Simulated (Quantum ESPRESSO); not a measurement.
# Simulated XPS, UPS and emission spectra of TiCo, part 2 of 15

Aim: the valence spectrum of TiCo from He I to hard X-rays, and which orbitals make each feature.

Quantum ESPRESSO 7.5; DFT, PBEsol, plane waves, ultrasoft GBRV pseudopotentials, scalar-relativistic (the session's first sound run).

So far: The starting structure; The base run: self-consistent run.

### 3. The base run: levels for the DOS

The levels for the density of states are solved on the fixed potential, without another SCF cycle.

nscf.in

```
&control
  calculation = 'nscf'
  prefix = 'pes'
  outdir = './tmp'
  pseudo_dir = './pp'
  verbosity = 'high'
/
&system
  ibrav = 0
  nat = 2
  ntyp = 2
  ecutwfc = 40.0
  ecutrho = 200.0
  occupations = 'smearing'
  nbnd = 24
  smearing = 'fd'
  degauss = 0.00367
  nspin = 2
  starting_magnetization(1) = 0.118
  starting_magnetization(2) = 0.083
/
&electrons
  conv_thr = 1.2e-08
  mixing_beta = 0.3
  electron_maxstep = 120
  diago_full_acc = .true.
/
ATOMIC_SPECIES
Co 58.9332 co_pbesol_v1.2.uspp.F.UPF
Ti 47.8670 ti_pbesol_v1.4.uspp.F.UPF
CELL_PARAMETERS angstrom
 2.986110990 0.000000000 0.000000000
 0.000000000 2.986110990 0.000000000
 0.000000000 0.000000000 2.986110990
ATOMIC_POSITIONS crystal
Co 0.500000000 0.500000000 0.500000000
Ti 0.000000000 0.000000000 0.000000000
K_POINTS automatic
20 20 20 0 0 0
```

Run with:

```
$ OMP_NUM_THREADS=1 mpirun -n 4 pw.x -nk 4 -in nscf.in > nscf.out
```

Output:

```text
[banner, memory and clock lines left out]
Program PWSCF v.7.5 starts

          URL

     Atomic positions and unit cell read from directory:
     ./tmp/pes.save/

     Message from routine setup:
     using ibrav=0 with symmetry is DISCOURAGED, use correct ibrav instead

     G-vector sticks info

     bravais-lattice index     =            0
     lattice parameter (alat)  =       5.6429  a.u.
     unit-cell volume          =     179.6861 (a.u.)^3
     number of atoms/cell      =            2
     number of atomic types    =            2
     number of electrons       =        29.00
     number of Kohn-Sham states=           24
     kinetic-energy cutoff     =      40.0000  Ry
     charge density cutoff     =     200.0000  Ry
     Exchange-correlation= SLA  PW   PSX  PSC
                           (   1   4  10   8   0   0   0)

     celldm(1)=   5.642932  celldm(2)=   0.000000  celldm(3)=   0.000000
     celldm(4)=   0.000000  celldm(5)=   0.000000  celldm(6)=   0.000000

     crystal axes: (cart. coord. in units of alat)
               a(1) = (   1.000000   0.000000   0.000000 )
               a(2) = (   0.000000   1.000000   0.000000 )
               a(3) = (   0.000000   0.000000   1.000000 )

     reciprocal axes: (cart. coord. in units 2 pi/alat)
               b(1) = (  1.000000  0.000000  0.000000 )
               b(2) = (  0.000000  1.000000  0.000000 )
               b(3) = (  0.000000  0.000000  1.000000 )

     PseudoPot. # 1 for Co read from file:
     ./pp/co_pbesol_v1.2.uspp.F.UPF
     Pseudo is Ultrasoft + core correction, Zval = 17.0
     Generated by new atomic code, or converted to UPF format
     Using radial grid of  863 points,  6 beta functions with:
                l(1) =   0
                l(2) =   0
                l(3) =   1
                l(4) =   1
                l(5) =   2
                l(6) =   2
     Q(r) pseudized with  8 coefficients,  rinner =    1.200   1.200   1.200
                                                       1.200   1.200

     PseudoPot. # 2 for Ti read from file:
     ./pp/ti_pbesol_v1.4.uspp.F.UPF
     Pseudo is Ultrasoft + core correction, Zval = 12.0
     Generated by new atomic code, or converted to UPF format
     Using radial grid of  851 points,  6 beta functions with:
                l(1) =   0
                l(2) =   0
                l(3) =   1
                l(4) =   1
                l(5) =   2
                l(6) =   2
     Q(r) pseudized with  6 coefficients,  rinner =    1.000   1.000   1.000
                                                       1.000   1.000

     atomic species   valence    mass     pseudopotential
     Co               17.00    58.93320     Co( 1.00)
     Ti               12.00    47.86700     Ti( 1.00)

     Starting magnetic structure
     atomic species   magnetization
     Co              0.118
     Ti              0.083

     48 Sym. Ops., with inversion, found

                                    s                        frac. trans.

      isym =  1     identity

 cryst.   s( 1) = (     1          0          0      )
                  (     0          1          0      )
                  (     0          0          1      )

 cart.    s( 1) = (  1.0000000  0.0000000  0.0000000 )
                  (  0.0000000  1.0000000  0.0000000 )
                  (  0.0000000  0.0000000  1.0000000 )

      isym =  2     180 deg rotation - cart. axis [0,0,1]

 cryst.   s( 2) = (    -1          0          0      )
                  (     0         -1          0      )
                  (     0          0          1      )

 cart.    s( 2) = ( -1.0000000  0.0000000  0.0000000 )
                  (  0.0000000 -1.0000000  0.0000000 )
                  (  0.0000000  0.0000000  1.0000000 )

      isym =  3     180 deg rotation - cart. axis [0,1,0]

 cryst.   s( 3) = (    -1          0          0      )
                  (     0          1          0      )
                  (     0          0         -1      )

 cart.    s( 3) = ( -1.0000000  0.0000000  0.0000000 )
                  (  0.0000000  1.0000000  0.0000000 )
                  (  0.0000000  0.0000000 -1.0000000 )

      isym =  4     180 deg rotation - cart. axis [1,0,0]

 cryst.   s( 4) = (     1          0          0      )
                  (     0         -1          0      )
                  (     0          0         -1      )

 cart.    s( 4) = (  1.0000000  0.0000000  0.0000000 )
                  (  0.0000000 -1.0000000  0.0000000 )
                  (  0.0000000  0.0000000 -1.0000000 )

      isym =  5     180 deg rotation - cart. axis [1,1,0]

 cryst.   s( 5) = (     0          1          0      )
[...]
cart.    s( 5) = (  0.0000000  1.0000000  0.0000000 )
[...]
isym =  6     180 deg rotation - cart. axis [1,-1,0]

 cryst.   s( 6) = (     0         -1          0      )
[...]
cart.    s( 6) = (  0.0000000 -1.0000000  0.0000000 )
[...]
isym =  7      90 deg rotation - cart. axis [0,0,-1]

 cryst.   s( 7) = (     0         -1          0      )
[...]
cart.    s( 7) = (  0.0000000  1.0000000  0.0000000 )
[...]
isym =  8      90 deg rotation - cart. axis [0,0,1]

 cryst.   s( 8) = (     0          1          0      )
[...]
cart.    s( 8) = (  0.0000000 -1.0000000  0.0000000 )
[...]
isym =  9     180 deg rotation - cart. axis [1,0,1]

 cryst.   s( 9) = (     0          0          1      )
[...]
cart.    s( 9) = (  0.0000000  0.0000000  1.0000000 )
[...]
isym = 10     180 deg rotation - cart. axis [-1,0,1]

 cryst.   s(10) = (     0          0         -1      )
[...]
cart.    s(10) = (  0.0000000  0.0000000 -1.0000000 )
[...]
isym = 11      90 deg rotation - cart. axis [0,1,0]

 cryst.   s(11) = (     0          0         -1      )
[...]
cart.    s(11) = (  0.0000000  0.0000000  1.0000000 )
[...]
isym = 12      90 deg rotation - cart. axis [0,-1,0]

 cryst.   s(12) = (     0          0          1      )
[...]
cart.    s(12) = (  0.0000000  0.0000000 -1.0000000 )
[...]
isym = 13     180 deg rotation - cart. axis [0,1,1]

 cryst.   s(13) = (    -1          0          0      )
[...]
cart.    s(13) = ( -1.0000000  0.0000000  0.0000000 )
[...]
isym = 14     180 deg rotation - cart. axis [0,1,-1]

 cryst.   s(14) = (    -1          0          0      )
[...]
cart.    s(14) = ( -1.0000000  0.0000000  0.0000000 )
[...]
Dynamical RAM for          <psi|beta>:       0.01 MB

     Dynamical RAM for                 psi:       0.56 MB

     Dynamical RAM for                hpsi:       0.56 MB

     Dynamical RAM for                spsi:       0.56 MB

     Dynamical RAM for      wfcinit/wfcrot:       0.58 MB

     Dynamical RAM for           addusdens:       6.36 MB

     Check: negative core charge=   -0.000039
     Generating pointlists ...
     new r_m :   0.3572 (alat units)  2.0159 (a.u.) for type    1
     new r_m :   0.3572 (alat units)  2.0159 (a.u.) for type    2

     The potential is recalculated from file :
     ./tmp/pes.save/charge-density

     negative rho (up, down):  9.616E-04 9.391E-04
     Starting wfcs are   23 randomized atomic wfcs +    1 random wfcs

     Band Structure Calculation
     Davidson diagonalization with overlap

     Computing kpt #:     1  of   143 on this pool

     Computing kpt #:     2  of   143 on this pool

     Computing kpt #:     3  of   143 on this pool

     Computing kpt #:     4  of   143 on this pool

     Computing kpt #:     5  of   143 on this pool

     Computing kpt #:     6  of   143 on this pool

     Computing kpt #:     7  of   143 on this pool

     Computing kpt #:     8  of   143 on this pool

     Computing kpt #:     9  of   143 on this pool

     Computing kpt #:    10  of   143 on this pool

     Computing kpt #:    11  of   143 on this pool

     Computing kpt #:    12  of   143 on this pool

     Computing kpt #:    13  of   143 on this pool

     Computing kpt #:    14  of   143 on this pool

     Computing kpt #:    15  of   143 on this pool

     Computing kpt #:    16  of   143 on this pool

[...]
Computing kpt #:   136  of   143 on this pool

     Computing kpt #:   137  of   143 on this pool

     Computing kpt #:   138  of   143 on this pool

     Computing kpt #:   139  of   143 on this pool

     Computing kpt #:   140  of   143 on this pool

     Computing kpt #:   141  of   143 on this pool

     Computing kpt #:   142  of   143 on this pool

     Computing kpt #:   143  of   143 on this pool

     ethr =  4.14E-11,  avg # of iterations = 18.9

     End of band structure calculation

 ------ SPIN UP ------------

          k = 0.0000 0.0000 0.0000 (   751 PWs)   bands (ev):

   -79.0116 -42.4095 -42.4095 -42.4095 -40.4469 -16.6526 -16.6526 -16.6526
     8.6720  12.3035  12.3035  14.5186  14.5186  14.5186  16.9672  16.9672
    19.1316  19.1316  19.1316  25.2496  25.2496  25.2496  31.7596  31.7596

     occupation numbers
     1.0000   1.0000   1.0000   1.0000   1.0000   1.0000   1.0000   1.0000
     1.0000   1.0000   1.0000   1.0000   1.0000   1.0000   0.0000   0.0000
     0.0000   0.0000   0.0000   0.0000   0.0000   0.0000   0.0000   0.0000

          k = 0.0000 0.0000 0.0500 (   747 PWs)   bands (ev):

   -79.0116 -42.4103 -42.4095 -42.4095 -40.4458 -16.6603 -16.6521 -16.6521
     8.7218  12.3238  12.3260  14.5147  14.5147  14.5264  16.9446  16.9765
    19.0609  19.0609  19.1217  24.9973  25.3698  25.3698  31.7327  31.9297

     occupation numbers
     1.0000   1.0000   1.0000   1.0000   1.0000   1.0000   1.0000   1.0000
     1.0000   1.0000   1.0000   1.0000   1.0000   1.0000   0.0000   0.0000
     0.0000   0.0000   0.0000   0.0000   0.0000   0.0000   0.0000   0.0000

          k = 0.0000 0.0000 0.1000 (   759 PWs)   bands (ev):

   -79.0115 -42.4127 -42.4093 -42.4093 -40.4427 -16.6824 -16.6505 -16.6505
     8.8700  12.3838  12.3907  14.5036  14.5036  14.5495  16.8776  17.0009
    18.8666  18.8666  19.0926  24.3499  25.7124  25.7124  31.6528  32.2968

     occupation numbers
     1.0000   1.0000   1.0000   1.0000   1.0000   1.0000   1.0000   1.0000
[...]
k = 0.0000 0.0000 0.1500 (   759 PWs)   bands (ev):

[...]
occupation numbers
[...]
k = 0.0000 0.0000 0.2000 (   771 PWs)   bands (ev):

[...]
occupation numbers
[...]
k = 0.0000 0.0000 0.2500 (   767 PWs)   bands (ev):

[...]
occupation numbers
[...]
k = 0.0000 0.0000 0.3000 (   775 PWs)   bands (ev):

[...]
occupation numbers
[...]
k = 0.0000 0.0000 0.3500 (   784 PWs)   bands (ev):

[...]
occupation numbers
[...]
k = 0.0000 0.0000 0.4000 (   776 PWs)   bands (ev):

[...]
occupation numbers
[...]
k = 0.0000 0.0000 0.4500 (   780 PWs)   bands (ev):

[...]
occupation numbers
[...]
k = 0.0000 0.0000-0.5000 (   804 PWs)   bands (ev):

[...]
occupation numbers
[...]
k = 0.0000 0.0500 0.0500 (   748 PWs)   bands (ev):

[...]
occupation numbers
[...]
k = 0.0000 0.0500 0.1000 (   755 PWs)   bands (ev):

[...]
occupation numbers
[...]
k = 0.0000 0.0500 0.1500 (   762 PWs)   bands (ev):

[...]
occupation numbers
[...]
k = 0.0000 0.0500 0.2000 (   768 PWs)   bands (ev):

[...]
occupation numbers
[...]
k = 0.0000 0.0500 0.2500 (   764 PWs)   bands (ev):

[...]
occupation numbers
[...]
k = 0.0000 0.0500 0.3000 (   775 PWs)   bands (ev):

[...]
k = 0.0000 0.0500-0.5000 (   780 PWs)   bands (ev):

[...]
0.0000   0.0000   0.0000   0.000
[... cut ...]

[...]
k = 0.0500 0.2500-0.5000 (   774 PWs)   bands (ev):

[...]
k = 0.0500 0.3000-0.5000 (   776 PWs)   bands (ev):

[...]
k = 0.0500 0.3500-0.5000 (   772 PWs)   bands (ev):

[...]
k = 0.0500 0.4000-0.5000 (   768 PWs)   bands (ev):

[...]
k = 0.0500 0.4500-0.5000 (   774 PWs)   bands (ev):

[...]
k = 0.0500-0.5000-0.5000 (   768 PWs)   bands (ev):

[...]
k = 0.1000 0.1000-0.5000 (   764 PWs)   bands (ev):

[...]
k = 0.1000 0.1500 0.1500 (   768 PWs)   bands (ev):

[...]
k = 0.1000 0.1500 0.2000 (   769 PWs)   bands (ev):

[...]
occupation numbers
[...]
k = 0.1000 0.1500 0.2500 (   769 PWs)   bands (ev):

[...]
occupation numbers
[...]
k = 0.1000 0.1500 0.3000 (   768 PWs)   bands (ev):

[...]
occupation numbers
[...]
k = 0.1000 0.1500 0.3500 (   771 PWs)   bands (ev):

[...]
occupation numbers
[...]
k = 0.1000 0.1500 0.4000 (   768 PWs)   bands (ev):

[...]
occupation numbers
[...]
k = 0.1000 0.1500 0.4500 (   773 PWs)   bands (ev):

[...]
occupation numbers
[...]
k = 0.1000 0.1500-0.5000 (   772 PWs)   bands (ev):

[...]
12.5252  12.8977  14.3461  14.6059  15.0318  15.0436  16.4812  16.6805
    17.1617  18.3055  18.7965  20.2982  28.5285  29.8072  29.9952  31.3290

     occupation numbers
     1.0000   1.0000   1.0000   1.0000   1.0000   1.0000   1.0000   1.0000
     1.0000   1.0000   1.0000   1.0000   1.0000   1.0000   0.2455   0.0060
     0.0000   0.0000   0.0000   0.0000   0.0000   0.0000   0.0000   0.0000

          k = 0.1000 0.2000 0.2000 (   770 PWs)   bands (ev):

   -77.8853 -41.3469 -41.3361 -41.3298 -40.4490 -16.7932 -16.7810 -16.7053
    10.3213  13.4612  13.6076  14.7938  14.8885  15.3063  17.1809  17.4224
    17.5918  18.0376  18.8446  23.5311  24.9553  26.9671  32.6302  34.1523

     occupation numbers
     1.0000   1.0000   1.0000   1.0000
```

Run time: 19 s. Hardware: 4 MPI ranks of Arm Neoverse V1, shared host.

Numbers from this step:

* Fermi energy: 16.43 eV

(Continued in part 3 of 15.)

[Logs are printed without paths, hosts, clocks, repeated set-up lines and the standing remarks that a program may print on its own settings, such as how far it seeks lower states.]

[Hosts, paths, dates, database ids (printed as entryN), source tags and the programs' standing remarks are cut or masked in the printed files.]

[Maps of the electrostatic potential energy from the unnamed code leave out the sawtooth potential of an applied field or a dipole correction, so their vacuum need not be flat; work functions include it.]

[Peak lists hold at most the 14 tallest peaks of each spectrum; further lines can be left out.]
